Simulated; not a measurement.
# V_O in SnO2 (P4_2/mnm): charge-transition levels and formation energies

Charge states of V_O in SnO2 (P4_2/mnm), set against the band edges. Model: a cell of 72 host atoms with 1 O taken out.

Calculated with an electronic-structure code; place-levels on PBEsol runs: charge-transition levels and formation energies with image-charge correction and potential alignment at the atomic sites; PAW set soft_1.

Experimental background.

For SnO2, rutile (undoped SnO2, value from earlier experiment), “Tunable Transparent Conductors Based on SnO2: Theoretical and Experimental Studies of Codoping” (2024, pmc:11656248) quotes earlier work: band gap (band gap of undoped SnO2, quoted experimental value) about 3.6 eV [Literature value quoted in passing in the theory part as a benchmark; sample form …].

**1. The starting structure**

The cell holds 71 atoms: 24 Sn and 47 O. Its edges and angles: a = 9.537 Å, b = 9.538 Å, c = 9.634 Å, α = 90.0°, β = 90.0°, γ = 90.0°. It derives from SnO2 (space group P4_2/mnm). Nearest the centre at fractional (0.403, 0.597, 0.500): Sn25 at 2.07 Å, Sn67 at 2.07 Å, Sn61 at 2.07 Å, O46 at 2.61 Å, O68 at 2.92 Å, O62 at 2.92 Å, O32 at 2.92 Å, O27 at 2.92 Å.

As a file:

```xyz
71
Lattice="9.5366 0.0000 0.0000 0.0000 9.5379 0.0000 0.0000 0.0000 9.6341" Properties=species:S:1:pos:R:3 pbc="T T T"
Sn    2.3841    2.3845    1.6057
Sn    0.0000    0.0000    0.0000
O     1.4603    1.4609    0.0000
O     3.8444    0.9235    1.6057
O     0.9239    3.8454    1.6057
O     3.3080    3.3080    0.0000
Sn    2.3841    2.3845    4.8171
Sn    0.0000    0.0000    3.2114
O     1.4603    1.4609    3.2114
O     3.8444    0.9235    4.8171
O     0.9239    3.8454    4.8171
O     3.3080    3.3080    3.2114
Sn    2.3841    2.3845    8.0284
Sn    0.0000    0.0000    6.4228
O     1.4603    1.4609    6.4228
O     3.8444    0.9235    8.0284
O     0.9239    3.8454    8.0284
O     3.3080    3.3080    6.4228
Sn    2.3841    7.1534    1.6057
Sn    0.0000    4.7689    0.0000
O     1.4603    6.2299    0.0000
O     3.8444    5.6925    1.6057
O     0.9239    8.6143    1.6057
O     3.3080    8.0770    0.0000
Sn    2.3841    7.1534    4.8171
Sn    0.0000    4.7689    3.2114
O     1.4603    6.2299    3.2114
O     0.9239    8.6143    4.8171
O     3.3080    8.0770    3.2114
Sn    2.3841    7.1534    8.0284
Sn    0.0000    4.7689    6.4228
O     1.4603    6.2299    6.4228
O     3.8444    5.6925    8.0284
O     0.9239    8.6143    8.0284
O     3.3080    8.0770    6.4228
Sn    7.1524    2.3845    1.6057
Sn    4.7683    0.0000    0.0000
O     6.2286    1.4609    0.0000
O     8.6127    0.9235    1.6057
O     5.6921    3.8454    1.6057
O     8.0763    3.3080    0.0000
Sn    7.1524    2.3845    4.8171
Sn    4.7683    0.0000    3.2114
O     6.2286    1.4609    3.2114
O     8.6127    0.9235    4.8171
O     5.6921    3.8454    4.8171
O     8.0763    3.3080    3.2114
Sn    7.1524    2.3845    8.0284
Sn    4.7683    0.0000    6.4228
O     6.2286    1.4609    6.4228
O     8.6127    0.9235    8.0284
O     5.6921    3.8454    8.0284
O     8.0763    3.3080    6.4228
Sn    7.1524    7.1534    1.6057
Sn    4.7683    4.7689    0.0000
O     6.2286    6.2299    0.0000
O     8.6127    5.6925    1.6057
O     5.6921    8.6143    1.6057
O     8.0763    8.0770    0.0000
Sn    7.1524    7.1534    4.8171
Sn    4.7683    4.7689    3.2114
O     6.2286    6.2299    3.2114
O     8.6127    5.6925    4.8171
O     5.6921    8.6143    4.8171
O     8.0763    8.0770    3.2114
Sn    7.1524    7.1534    8.0284
Sn    4.7683    4.7689    6.4228
O     6.2286    6.2299    6.4228
O     8.6127    5.6925    8.0284
O     5.6921    8.6143    8.0284
O     8.0763    8.0770    6.4228
```

Screening for the image-charge correction: ε∞ = (4.60, 4.60, 4.91), ε0 = (13.48, 13.48, 10.41), from a response run on this crystal (DFPT, PBEsol) at that run's own cell.

The cell's shortest repeat is 9.5 Å.

**2. The runs of each charge state**

Levels follow from differences of total energies between charge states, each relaxed by itself.

Each atom starts 0.05 Å or so off its site in a random direction: a symmetric start keeps its symmetry, and would miss off-centre moves and Jahn–Teller distortions. Forces are taken at one point at (¼, ¼, ¼). The cell holds 1 electron more than the neutral one, with a uniform background that keeps it neutral on the whole. The electron count is odd, so at least one spin is unpaired; this run locks the moment at 1 μB.

The sampling was tested on the host first: at the k-points planned (1x1x1 shifted 0.25 0.25 0.25) its energy lies 0.000 eV an atom from the dense-mesh value, under the bound of 0.02 eV set for this test; that bounds the host's error, not the defect's.

One state's input; the others differ in charge, spin, start and seed, and in occupations where the table says so.

qm1_M1.relax/input.yaml reads:

```yaml
crystal:
  lattice:
    - [4.76829321, 0.0, 0.0]
    - [0.0, 4.76893569, 0.0]
    - [0.0, 0.0, 3.21137958]
  atoms:
    - { symbol: Sn, position: [0.5, 0.5, 0.5] }
    - { symbol: Sn, position: [0.0, 0.0, 0.0] }
    - { symbol: O, position: [0.3062512, 0.30634092, 0.0] }
    - { symbol: O, position: [0.8062512, 0.19365908, 0.5] }
    - { symbol: O, position: [0.1937488, 0.80634092, 0.5] }
    - { symbol: O, position: [0.6937488, 0.69365908, 0.0] }
  supercell: [2, 2, 3]
  defects: [{ vacancy: 27 }]
total_charge: -1
basis:
  ecutwfc: 420
  xc_grid: 2
hamiltonian:
  xc: pbesol
  pseudopotentials: { kind: paw, paw: { folder: soft_1 }, xc_functional: pbe }
kpoints:
  mp_grid: { grid: [1, 1, 1], shift: [0.25, 0.25, 0.25] }
magnetization:
  spin_polarized: true
  initial_magnetization: 1
  spin_locking: { lock_magnetization: hard }
scf:
  occupations: { method: fixed }
  max_iter: 60
output:
  forces: true
  charged_corrections: { epsilon: [4.6, 4.6, 4.91], static_epsilon: [13.48, 13.48, 10.41] }
relax:
  f_tol: 0.02
  max_steps: 80
  random_displacement: { amplitude: 0.05, seed: 6388 }
checkpoint:
  write: "../qm1_M1.relax.run"
  compress: false
  write_wavefunctions: true
  write_every: 100000
```

Started as:

```sh
> dft run input.yaml --threads 4 --pin off --max-ram 15073MiB --backend cpu --events-out ev --progress --plain --runs-dir out
```

The relaxed structure is kept and the sampling changed to a 2×2×2 shifted mesh.

The run of this state that the levels use, under PBEsol:

qm1_M1.point/input.yaml reads:

```yaml
crystal:
  checkpoint: "../qm1_M1.relax.run"
  host: checkpoint
total_charge: -1
basis:
  ecutwfc: 420
  xc_grid: 2
hamiltonian:
  xc: pbesol
  pseudopotentials: { kind: paw, paw: { folder: soft_1 }, xc_functional: pbe }
kpoints:
  mp_grid: { grid: [2, 2, 2], shift: [0.5, 0.5, 0.5] }
magnetization:
  spin_polarized: true
  initial_magnetization: 1
  spin_locking: { lock_magnetization: hard }
scf:
  occupations: { method: fermi_dirac, width: 0.01 }
  max_iter: 60
output:
  forces: true
  eigenvalues: true
  charged_corrections:
    epsilon: [4.6, 4.6, 4.91]
    static_epsilon: [13.48, 13.48, 10.41]
    defect_position: [0.403126, 0.59683, 0.5]
  eigenstates: { localisation: true }
  populations: true
  efg: {}
  band_densities: [{ bands: [v1, v1] }, { bands: [c1, c1] }]
  write_density: true
  write_potential: true
  volumetric_format: npy
  elf: true
checkpoint:
  read: "../qm1_M1.relax.run"
  write: "../qm1_M1.point.run"
  compress: false
  write_wavefunctions: false
  write_every: 100000
```

Relaxations under PBEsol at one point at (¼, ¼, ¼); times on 4 threads of Arm Neoverse V2, shared host:

```
charge  moment (μB)  occupations    outcome  steps  largest displacement against the far atoms (Å)     time
    −1            1        fixed  converged      7                                            0.09  3.5 min
     0            0        fixed  converged      6                                            0.07     95 s
    +1            1        fixed  converged      4                                            0.14  2.3 min
    +2            0        fixed  converged      5                                            0.23     85 s
```

Single points under PBEsol at a 2×2×2 shifted mesh; times on 4 threads of Arm Neoverse V2, shared host:

```
charge  moment (μB)  occupations    outcome     time
    −1            1  fermi-dirac  converged  5.1 min
     0            0  fermi-dirac  converged  1.8 min
    +1            1  fermi-dirac  converged  4.1 min
    +2            0  fermi-dirac  converged  1.9 min
```

Distances (Å) from the ideal centre to the nearest atoms after relaxation with PBEsol:

| charge | moment (μB) | 1. | 2. | 3. | 4. | 5. | 6. |
| --- | --- | --- | --- | --- | --- | --- | --- |
| −1 | 1 | Sn 1.98 | Sn 1.99 | Sn 2.05 | O 2.63 | O 2.88 | O 2.88 |
| 0 | 0 | Sn 2.04 | Sn 2.04 | Sn 2.07 | O 2.62 | O 2.87 | O 2.88 |
| +1 | 1 | Sn 2.18 | Sn 2.18 | Sn 2.21 | O 2.56 | O 2.84 | O 2.84 |
| +2 | 0 | Sn 2.29 | Sn 2.29 | Sn 2.29 | O 2.49 | O 2.81 | O 2.81 |

**3. place-levels, PBEsol**

A charged cell interacts with its images and the background, and its potential has another zero than the host's. place-levels removes the first by a point-charge model, screened by the static dielectric constant since the ions have relaxed around the charge, and the second by comparing potentials at atoms far from the defect.

The host is a run of the defect-free crystal in the same cutoffs, grids and k-points, so that basis and sampling errors cancel in part in the differences. The host is run in a cell of 6 atoms on a matching mesh. Its band edges are searched through the zone by a band path, so the gap is smaller than, or equal to, that on the mesh. Chemical potentials are energies per atom of O (O2 molecule), run with the same functional and cutoff.

levels.point.yaml reads:

```yaml
host:
  run: host.point.run
states: [qm1_M1.point.run, q0.point.run, qp1_M1.point.run, qp2.point.run]
geometry_from:
  qm1_M1.point.run: qm1_M1.relax.run
  q0.point.run: q0.relax.run
  qp1_M1.point.run: qp1_M1.relax.run
  qp2.point.run: qp2.relax.run
  host.point.run: host.relax.run
chemical_potentials:
  O:
    energy: -558.291301
    dataset: <sha256 of the dataset>
epsilon: [4.6, 4.6, 4.91]
static_epsilon: [13.48, 13.48, 10.41]
vertical:
  - { from: qm1_M1.point.run, to: qm1_M1.point_neutral.run }
  - { from: qp1_M1.point.run, to: qp1_M1.point_neutral.run }
  - { from: qp2.point.run, to: qp2.point_neutral.run }
```

Started as:

```sh
> dft place-levels levels.point.yaml -- --threads 4 --pin off --max-ram 15073MiB
```

Numbers of over 12 decimals in the logs are rounded to 6 here.

What it wrote:

```text
[... repeated set-up lines and file paths are left out, and long positions are rounded to six places ...]
(+2/+1) 1.071 eV above the valence edge, in the conduction band; not on the lower envelope
(+1/0) 1.152 eV above the valence edge, in the conduction band; not on the lower envelope
(0/-1) 0.951 eV above the valence edge (+2.397 eV without the band-filling correction), in the conduction band; not on the lower envelope
(+2/-1) 1.058 eV above the valence edge (+1.540 eV without the band-filling correction), in the conduction band: charges between them are lowest nowhere
formation energy of charge +2: +1.767 eV with the Fermi level at the valence edge
formation energy of charge +1: +2.837 eV with the Fermi level at the valence edge
formation energy of charge 0: +3.989 eV with the Fermi level at the valence edge
formation energy of charge -1: +4.940 eV with the Fermi level at the valence edge
vertical -1 to 0: no energy, since no alignment is typed
  the change from vertical[0].from (qm1_M1.point.run) to vertical[0].to (qm1_M1.point_neutral.run): by its potential at epsilon [4.6, 4.6, 4.91] it stands at 0.357 0.643 0.500, with an rms radius of about 6.2 Å (3.6 3.6 3.6 Å across the planes of the cell's [...]
vertical +1 to 0: no energy, since no alignment is typed
  the change from vertical[1].from (qp1_M1.point.run) to vertical[1].to (qp1_M1.point_neutral.run): by its potential at epsilon [4.6, 4.6, 4.91] it stands at 0.421 0.578 0.500, with an rms radius of about 4.3 Å (2.4 2.4 2.6 Å across the planes of the cell's [...]
vertical +2 to 0: no energy, since no alignment is typed
  the change from vertical[2].from (qp2.point.run) to vertical[2].to (qp2.point_neutral.run): by its potential at epsilon [4.6, 4.6, 4.91] it stands at 0.423 0.578 0.500, with an rms radius of about 4.6 Å (2.6 2.6 2.7 Å across the planes of the cell's [...]
  edges by pbesol, gap 0.924 eV; the host is sampled to repeats of 26.98 Å
  the defect's cells are sampled to repeats of 26.98 Å, like sampling
  charge +2: -169177.0631 eV with its correction of +0.394 eV, at epsilon [13.48, 13.48, 10.41], aligned at sites: -0.1457 eV, mean over 39 atomic sites at or beyond 4.77 Å from the defect at [0.4031, 0.5968, 0.5000], with +0.000000 for the charge's moments [...]
  charge +1: -169166.8648 eV with its correction of +0.074 eV, at epsilon [13.48, 13.48, 10.41], aligned at sites: -0.0976 eV, mean over 39 atomic sites at or beyond 4.77 Å from the defect at [0.4031, 0.5968, 0.5000], with +0.000000 for the charge's moments [...]
  charge 0: +0.000 eV for its dipole among its images, +0.000 omitted
  charge -1: -169145.0604 eV with its correction of +0.161 eV, at epsilon [13.48, 13.48, 10.41], aligned at sites: +0.0106 eV, mean over 39 atomic sites at or beyond 4.77 Å from the defect at [0.4031, 0.5968, 0.5000], with +0.000000 for the charge's moments [...]
  of states[3] (qp2.point.run): it parts from the run at its places by a charge that spreads by about 2.7 Å along one vector (1.7 Å or more is wide), by its potential at epsilon [4.6, 4.6, 4.91], taken for that of held ions (one typed too small widens it), [...]
  of states[2] (qp1_M1.point.run): it parts from the run at its places by a charge that spreads by about 2.6 Å along one vector (1.7 Å or more is wide), by its potential at epsilon [4.6, 4.6, 4.91], taken for that of held ions (one typed too small widens it), [...]
  of states[1] (q0.point.run): its displacements don't fall off away from the defect: farther atoms stand 0.012 Å off the host's places. [...]
  of states[0] (qm1_M1.point.run): it parts from the run at its places by a charge that spreads by about 3.6 Å along one vector (1.7 Å or more is wide), by its potential at epsilon [4.6, 4.6, 4.91], taken for that of held ions (one typed too small widens it), [...]
  of vertical[0].from (qm1_M1.point.run): its displacements don't fall off away from the defect: farther atoms stand 0.017 Å off the host's places. [...]
  of vertical[0].to (qm1_M1.point_neutral.run): its displacements don't fall off away from the defect: farther atoms stand 0.017 Å off the host's places. [...]
  of vertical[1].from (qp1_M1.point.run): its displacements don't fall off away from the defect: farther atoms stand 0.029 Å off the host's places. [...]
  of vertical[1].to (qp1_M1.point_neutral.run): its displacements don't fall off away from the defect: farther atoms stand 0.029 Å off the host's places. [...]
  of vertical[2].from (qp2.point.run): its displacements don't fall off away from the defect: farther atoms stand 0.048 Å off the host's places. [...]
  of vertical[2].to (qp2.point_neutral.run): its displacements don't fall off away from the defect: farther atoms stand 0.048 Å off the host's places. [...]
```

Run time: 0.38 s. Hardware: 4 threads of Arm Neoverse V2, shared host.

(Part 1 of 2 ends here.)

[Logs are printed without paths, hosts, clocks, repeated set-up lines and the standing remarks that a program may print on its own settings, such as how far it seeks lower states.]

[Hosts, paths, dates, database ids (printed as entryN), source tags and the programs' standing remarks are cut or masked in the printed files.]

[Where a table of states has a column of steps, it counts the stored structures, which are thinned; the runs took as many ionic steps or more.]

[A defect's name tells the site on which it was built; relaxed atoms can leave that site.]

[For some hosts the program warned that the k-mesh of the response run may be too coarse for force constants and the static dielectric constant; such warnings are not shown here.]
